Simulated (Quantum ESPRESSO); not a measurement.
```cif
data_prte
_symmetry_space_group_name_H-M 'Pm-3m'
_symmetry_Int_Tables_number 221
_cell_length_a 3.9076
_cell_length_b 3.9076
_cell_length_c 3.9076
_cell_angle_alpha 90.000
_cell_angle_beta 90.000
_cell_angle_gamma 90.000
_cell_volume 59.66
loop_
_atom_site_label
_atom_site_type_symbol
_atom_site_symmetry_multiplicity
_atom_site_Wyckoff_symbol
_atom_site_fract_x
_atom_site_fract_y
_atom_site_fract_z
_atom_site_occupancy
Pr1 Pr 1 a 0.00000 0.00000 0.00000 1
Te1 Te 1 b 0.50000 0.50000 0.50000 1
_calc_subject 'E(M) of PrTe'
_calc_method 'PBE with U = 4.8 eV on Pr f (atomic projectors); plane waves with SSSP 1.3 efficiency PBE potentials, no spin-orbit coupling (and 1 further level or step)'
_calc_program 'Quantum ESPRESSO 7.5'
_calc_settings_of_one_run 'SSSP 1.3 efficiency PBE, cutoff 680.28 eV, 6×6×6 k-mesh, 17 bands, fermi-dirac occupations, smearing width 0.05 eV, collinear spin, SCF threshold 4.00e-9, Hubbard form dudarev, Hubbard projectors atomic, starting moments 2 0 μB'
_calc_cost '11 runs, 11 min in all on 2 MPI ranks of Arm Neoverse V2, shared host (the runs of this entry)'
_calc_notes 'The run is spin-polarised, with a total moment of 2.96 μB a cell (absolute 3.11). Known weakness: open f shell state may not be lowest. The cell holds one seeded atom, so opposed orders, which may lie lower, cannot form in it. Open 4f shells have many stationary orbital fillings, so the state need not be the lowest, and spin-only moments miss the orbital part.'
_calc_moment_of_the_free_run '2.96 μB a cell'
_calc_energy_at_zero_total_moment_compensated '2643 meV a cell over the lowest'
_calc_delta_e_delta_m2_from_the_lowest_point_to_3p50_and_to_2p50_mu_b '1125 and 629 meV/μB²'
```

[Logs and program files are shortened in this print: banners, set-up blocks, solver, clock and traceback lines can be left out without a mark of their own.]

[Logs are printed without paths, hosts, clocks, repeated set-up lines and the standing remarks that a program may print on its own settings, such as how far it seeks lower states.]

[Hosts, paths, dates, database ids (printed as entryN), source tags and the programs' standing remarks are cut or masked in the printed files.]

[Where a cell is said to come from a database of computed structures, the database is the Materials Project.]
